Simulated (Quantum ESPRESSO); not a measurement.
# EuCd2As2: parallel and opposed starts

Does EuCd2As2 prefer parallel or opposed moments, or none?

Method: PBE with U = 6 eV on Eu f (atomic projectors); plane waves with SSSP 1.3 efficiency PBE potentials, no spin-orbit coupling, in Quantum ESPRESSO 7.5.

Report form: the programs' logs are mostly left out.

## (1) The structure

Symmetry: P-3m1, No. 164, trigonal system. The conventional cell has a = 4.470 Å, b = 4.470 Å, c = 7.278 Å, α = 90.00°, β = 90.00°, γ = 120.00°. Eu has 6 As at 3.13 Å nearest. Cd has 4 As at 2.73 to 2.84 Å nearest. Nearest to As lie 4 Cd at 2.73 to 2.84 Å and 3 Eu at 3.13 Å. Farther neighbours are not listed.

The cell comes from Materials Project 2023-11-01, a database of computed structures, and need not be the stable phase.

## (2) Run 1, typed as ferro +

The signs are those of the starting moments on the seeded atoms, the atoms that are given a moment.

pw.in

```
&CONTROL
  calculation = 'scf'
  prefix = 'pwscf'
  outdir = './tmp'
  pseudo_dir = './pseudo'
  disk_io = 'nowf'
/
&SYSTEM
  ibrav = 0
  celldm(1) = 8
  nat = 5
  ntyp = 3
  ecutwfc = 60
  ecutrho = 480
  nbnd = 39
  occupations = 'smearing'
  smearing = 'fd'
  degauss = 0.00367493
  nspin = 2
  starting_magnetization(1) = 0.4118
  starting_magnetization(2) = 0
  starting_magnetization(3) = 0
/
&ELECTRONS
  conv_thr = 1d-08
  electron_maxstep = 150
  mixing_beta = 0.3
/
ATOMIC_SPECIES
Eu    151.9640 Eu.paw.z_17.atompaw.wentzcovitch.v1.2.upf
Cd    112.4140 Cd.pbe-dn-rrkjus_psl.0.3.1.UPF
As     74.9216 As.pbe-n-rrkjus_psl.0.2.UPF
CELL_PARAMETERS alat
   1.0559718350238    0.0000000000000    0.0000000000000
  -0.5279859175119    0.9144984348187    0.0000000000000
   0.0000000000000    0.0000000000000    1.7190760580896
ATOMIC_POSITIONS crystal
Eu      0.0000000000    0.0000000000    0.0000000000
Cd      0.6666666700    0.3333333300    0.3652425000
Cd      0.3333333300    0.6666666700    0.6347575000
As      0.6666666700    0.3333333300    0.7557379500
As      0.3333333300    0.6666666700    0.2442620500
K_POINTS automatic
8 8 4 0 0 0
HUBBARD {atomic}
U Eu-4f 6.0000
```

Started as:

```console
> OMP_NUM_THREADS=1 mpirun -n 4 pw.x -nk 4 -in pw.in > pw.out
```

Wall time 3.2 min (4 MPI ranks of Arm Neoverse V1, shared host); peak memory 2.3 GiB.

Spin moment in the atom's sphere by atom:

| atom | spin moment in the atom's sphere (μB) |
| --- | --- |
| Eu1 | 6.89 |
| Cd2 | 0.00 |
| Cd3 | 0.00 |
| As4 | -0.03 |
| As5 | -0.03 |

Read from the output:

- smearing term TS: 0.001068 eV
- magnetization: 6.994 μB
- absolute magnetization: 7.178 μB
- final state: ferromagnetic

Spin density in the ac plane at fractional y = 0.333, with atoms of Cd and As within 0.2 Å of it.

Ten even steps from '0' (-1.01 × 1e-2 e/Å³) to '9' (2.60 × 1e-2 e/Å³), each cell a mean:
```
68986543222345
56765432211234
45554331000123
34443321000023
33333211111112
23332211111112
22222211222112
22222222222222
22222222222222
22222222222222
22222222222222
22222222222222
22222222222222
22222222222222
22222222232222
22222222222222
23332222222222
33333332222233
44544333333333
56665433333334
67876443333344
68996543333345
```
Columns run along a (4.5 Å), rows up along c (7.3 Å). Atoms in or near the plane, at fractional coordinates: Cd at (0.67, 0.37), As at (0.67, 0.76).

Valence density in the ac plane at fractional y = 0.333, with atoms of Cd and As within 0.2 Å of it. It is the smooth field of the valence electrons, not physical close to the nuclei.

Ten steps, logarithmic in the rise over the least value, from '_' (0 e/Å³) to '@' (19 e/Å³), each cell a mean:
```
____..______________________
______________..........____
____________..::::::::::..__
__________..::::::::::::::..
__________..::::::::::::::..
..______....::::::::::::::..
..______....::::::::::::::..
____..____....::::::::::....
____________....::::::....__
______________..........____
______________..::::::..____
____________..::======--..__
__________..::==**##**==::..
__________..::++%%@@%%++--..
..______....::++##@@##++--..
............::--++++++==::..
..............::::----::....
..........______......______
__......____________________
____..______________________
____....____________________
__......____________________
```
Columns run along a (4.5 Å), rows up along c (7.3 Å). Atoms in or near the plane, at fractional coordinates: Cd at (0.67, 0.37), As at (0.67, 0.76).

## (3) Run 2, typed as antiferro q=(0,1/2,0) +−

This order needs a doubled cell of 10 atoms. The wavevector q is in fractions of the reciprocal vectors of the crystal's primitive cell, as the cells of these inputs are built from it; moments change sign between cells as cos(2π q·R).

pw.in

```
&CONTROL
  calculation = 'scf'
  prefix = 'pwscf'
  outdir = './tmp'
  pseudo_dir = './pseudo'
  disk_io = 'nowf'
/
&SYSTEM
  ibrav = 0
  celldm(1) = 8
  nat = 10
  ntyp = 4
  ecutwfc = 60
  ecutrho = 480
  nbnd = 66
  occupations = 'smearing'
  smearing = 'fd'
  degauss = 0.00367493
  nspin = 2
  starting_magnetization(1) = 0.4118
  starting_magnetization(2) = -0.4118
  starting_magnetization(3) = 0
  starting_magnetization(4) = 0
/
&ELECTRONS
  conv_thr = 2d-08
  electron_maxstep = 150
  mixing_beta = 0.3
/
ATOMIC_SPECIES
Eu1   151.9640 Eu.paw.z_17.atompaw.wentzcovitch.v1.2.upf
Eu2   151.9640 Eu.paw.z_17.atompaw.wentzcovitch.v1.2.upf
Cd    112.4140 Cd.pbe-dn-rrkjus_psl.0.3.1.UPF
As     74.9216 As.pbe-n-rrkjus_psl.0.2.UPF
CELL_PARAMETERS alat
   1.0559718350238    0.0000000000000    0.0000000000000
  -1.0559718350238    1.8289968696373    0.0000000000000
   0.0000000000000    0.0000000000000    1.7190760580896
ATOMIC_POSITIONS crystal
Eu1     0.0000000000    0.0000000000    0.0000000000
Eu2     0.0000000000    0.5000000000    0.0000000000
Cd      0.6666666700    0.1666666650    0.3652425000
Cd      0.6666666700    0.6666666650    0.3652425000
Cd      0.3333333300    0.3333333350    0.6347575000
Cd      0.3333333300    0.8333333350    0.6347575000
As      0.6666666700    0.1666666650    0.7557379500
As      0.6666666700    0.6666666650    0.7557379500
As      0.3333333300    0.3333333350    0.2442620500
As      0.3333333300    0.8333333350    0.2442620500
K_POINTS automatic
8 4 4 0 0 0
HUBBARD {atomic}
U Eu1-4f 6.0000
U Eu2-4f 6.0000
```

It took 15 min on 4 MPI ranks; peak memory 5.2 GiB; 59 min of CPU time.

Spin moment in the atom's sphere by atom:

| atom | spin moment in the atom's sphere (μB) |
| --- | --- |
| Eu1 | 6.90 |
| Eu2 | -6.90 |
| Cd3 | 0.00 |
| Cd4 | 0.00 |
| Cd5 | 0.00 |
| Cd6 | 0.00 |
| As7 | 0.00 |
| As8 | 0.00 |
| As9 | 0.00 |
| As10 | 0.00 |

Read from the output:

```yaml
smearing_term_ts: 0.002133 eV
magnetization: 0 μB
absolute_magnetization: 14.28 μB
final_state: antiferromagnetic
```

Spin density in the bc plane at fractional x = 0.333, with atoms of Cd and As within 0.2 Å of it.

Values in units of 1e-2 e/Å³, 11 rows by 16 columns, each cell a mean:
```
 1.4  2.1  1.4  0.6  0.2 -0.1 -0.3 -0.6 -1.4 -2.1 -1.4 -0.6 -0.2  0.1  0.3  0.6
 0.6  0.9  0.7  0.3  0.1  0.0 -0.2 -0.3 -0.6 -0.9 -0.7 -0.3 -0.1  0.0  0.2  0.3
 0.2  0.2  0.1  0.0  0.0  0.0  0.0 -0.1 -0.2 -0.2 -0.1  0.0  0.0  0.0  0.0  0.1
 0.0  0.0 -0.1 -0.1  0.0  0.0  0.0  0.0  0.0  0.0  0.1  0.1  0.0  0.0  0.0  0.0
 0.0  0.0 -0.1 -0.1  0.0  0.0  0.0  0.0  0.0  0.0  0.1  0.1  0.0  0.0  0.0  0.0
 0.0  0.0  0.0  0.0  0.0  0.0  0.0 -0.1  0.0  0.0  0.0  0.0  0.0  0.0  0.0  0.1
 0.0  0.0  0.0  0.1  0.0 -0.1 -0.1 -0.1  0.0  0.0  0.0 -0.1  0.0  0.1  0.1  0.1
 0.1  0.1  0.1 -0.1 -0.2 -0.1  0.1  0.0 -0.1 -0.1 -0.1  0.1  0.2  0.1 -0.1  0.0
 0.3  0.3  0.3  0.0 -0.1  0.1  0.3  0.0 -0.3 -0.3 -0.3  0.0  0.1 -0.1 -0.3  0.0
 0.7  0.9  0.7  0.4  0.2  0.2  0.0 -0.4 -0.7 -0.9 -0.7 -0.4 -0.2 -0.2  0.0  0.4
 1.5  2.2  1.4  0.6  0.2  0.0 -0.3 -0.7 -1.5 -2.2 -1.4 -0.6 -0.2  0.0  0.3  0.7
```
Columns run along b (8.9 Å), rows up along c (7.3 Å). Atoms in or near the plane, at fractional coordinates: Cd at (0.33, 0.63), Cd at (0.83, 0.63), As at (0.33, 0.24), As at (0.83, 0.24).

Valence density in the bc plane at fractional x = 0.333, with atoms of Cd and As within 0.2 Å of it. It is the smooth field of the valence electrons, not physical close to the nuclei.

Values in e/Å³, 11 rows by 16 columns, each cell a mean:
```
 0  0  0  0  0  0  0  0  0  0  0  0  0  0  0  0
 0  0  0  0  0  0  0  0  0  0  0  0  0  0  0  0
 0  0  0  0  0  1  0  0  0  0  0  0  0  1  0  0
 0  0  0  0  3 10  3  0  0  0  0  0  3 10  3  0
 0  0  0  0  2  7  2  0  0  0  0  0  2  7  2  0
 0  0  0  0  0  1  0  0  0  0  0  0  0  1  0  0
 0  0  0  0  0  0  0  0  0  0  0  0  0  0  0  0
 0  0  0  0  0  0  0  0  0  0  0  0  0  0  0  0
 0  0  0  0  0  0  0  0  0  0  0  0  0  0  0  0
 0  0  0  0  0  0  0  0  0  0  0  0  0  0  0  0
 0  0  0  0  0  0  0  0  0  0  0  0  0  0  0  0
```
Columns run along b (8.9 Å), rows up along c (7.3 Å). Atoms in or near the plane, at fractional coordinates: Cd at (0.33, 0.63), Cd at (0.83, 0.63), As at (0.33, 0.24), As at (0.83, 0.24).

## (4) Run 3, typed as no spin polarisation

pw.in

```
&CONTROL
  calculation = 'scf'
  prefix = 'pwscf'
  outdir = './tmp'
  pseudo_dir = './pseudo'
  disk_io = 'nowf'
/
&SYSTEM
  ibrav = 0
  celldm(1) = 8
  nat = 5
  ntyp = 3
  ecutwfc = 60
  ecutrho = 480
  nbnd = 35
  occupations = 'smearing'
  smearing = 'fd'
  degauss = 0.00367493
/
&ELECTRONS
  conv_thr = 1d-08
  electron_maxstep = 150
  mixing_beta = 0.3
/
ATOMIC_SPECIES
Eu    151.9640 Eu.paw.z_17.atompaw.wentzcovitch.v1.2.upf
Cd    112.4140 Cd.pbe-dn-rrkjus_psl.0.3.1.UPF
As     74.9216 As.pbe-n-rrkjus_psl.0.2.UPF
CELL_PARAMETERS alat
   1.0559718350238    0.0000000000000    0.0000000000000
  -0.5279859175119    0.9144984348187    0.0000000000000
   0.0000000000000    0.0000000000000    1.7190760580896
ATOMIC_POSITIONS crystal
Eu      0.0000000000    0.0000000000    0.0000000000
Cd      0.6666666700    0.3333333300    0.3652425000
Cd      0.3333333300    0.6666666700    0.6347575000
As      0.6666666700    0.3333333300    0.7557379500
As      0.3333333300    0.6666666700    0.2442620500
K_POINTS automatic
8 8 4 0 0 0
HUBBARD {atomic}
U Eu-4f 6.0000
```

Elapsed: 8.2 min, on 4 MPI ranks; peak memory 2 GiB.

Numbers from this step:

- smearing term TS: 0.1645 eV
- final state: non-magnetic (no spin polarisation)

## (5) What a mistake does

One input was spoiled on purpose, to see how the program answers.

Changes to pw.in since step 4:

```diff
@@ -9,3 +9,2 @@
   ibrav = 0
-  celldm(1) = 8
   nat = 5
@@ -18,2 +17,7 @@
   degauss = 0.00367493
+  nspin = 2
+  starting_magnetization(1) = 0.4118
+  starting_magnetization(2) = 0
+  starting_magnetization(3) = 0
+  tot_charge = 6
 /
@@ -21,3 +25,3 @@
   conv_thr = 1d-08
-  electron_maxstep = 150
+  electron_maxstep = 50
   mixing_beta = 0.3
@@ -28,6 +32,6 @@
 As     74.9216 As.pbe-n-rrkjus_psl.0.2.UPF
-CELL_PARAMETERS alat
-   1.0559718350238    0.0000000000000    0.0000000000000
-  -0.5279859175119    0.9144984348187    0.0000000000000
-   0.0000000000000    0.0000000000000    1.7190760580896
+CELL_PARAMETERS angstrom
+   4.4703698436    0.0000000000    0.0000000000
+  -2.2351849218    3.8714538489    0.0000000000
+   0.0000000000    0.0000000000    7.2775669900
 ATOMIC_POSITIONS crystal
```

It took 4 min on 4 MPI ranks; peak memory 2.2 GiB.

Residual by cycle:

cycle, log10 residual and a bar from the least value:
```
        1        2.9 ##############################
        3        2.7 #######################
        5        2.6 ######################
        6        2.3 ##############
        8        2.4 #################
       10        2.4 #################
       12        2.0 #######
       14        1.7 
       16        2.1 #########
       17        2.9 ##############################
       19        2.2 #############
       21        2.1 ##########
```

The run was cut off at its time limit.

After 21 cycles the residual stands at 132.

The fault put into the input: a charge that the cell can't hold.

## (6) Ranking

An order is kept where moments of 0.15 μB or more survive with the typed signs; meshes match where a doubled cell samples the same k points as the first cell.

Orders:

| start | final state | typed order kept | energy over the lowest (meV a seeded atom) | largest site moment (μB) | net moment (μB a cell of the first run) | mesh matched | CPU time (s) |
| --- | --- | --- | --- | --- | --- | --- | --- |
| ferro + | ferromagnetic | yes | 0 | 6.895 | 6.994 | yes | 776.3 |
| antiferro q=(0,1/2,0) +- | antiferromagnetic | yes | 3.51 | 6.896 | 0 | yes | 3544 |
| no spin polarisation | non-magnetic | - | 13413 | 0 | 0 | yes | 1969 |

## (7) Occupations of the corrected shells in the lowest state

Occupations of the Hubbard shells:

| block | type | shell | spin | electrons | occupation numbers |
| --- | --- | --- | --- | --- | --- |
| 1 | Eu | 4f | up | 6.934 | 0.988 0.988 0.988 0.992 0.992 0.993 0.993 |
| 1 | Eu | 4f | down | 0.0121 | 0.000 0.001 0.001 0.001 0.003 0.003 0.003 |

## (8) Summary of results

```
lowest state found                       : ferromagnetic (from ferro +)
largest site moment                      : 6.89 μB
next state with moments                  : antiferromagnetic, 3.51 meV a seeded atom higher
state without moments (under the same U) : 13413 meV a seeded atom higher
```

**Reading.** Under a U the spinless run pays the Hubbard penalty of a partly filled shell, so its energy overstates what forming the moments gains. Only these 3 starts were compared; other wavevectors, canted and longer-period orders were not. The 4f shell is half filled, so the spin-only picture is fair. In another run degenerate orbitals of a corrected shell are partly filled, so under the U its energy may be too high.

[Logs and program files are shortened in this print: banners, set-up blocks, solver, clock and traceback lines can be left out without a mark of their own.]

[Logs are printed without paths, hosts, clocks, repeated set-up lines and the standing remarks that a program may print on its own settings, such as how far it seeks lower states.]

[Hosts, paths, dates, database ids (printed as entryN), source tags and the programs' standing remarks are cut or masked in the printed files.]

[Where a cell is said to come from a database of computed structures, the database is the Materials Project.]
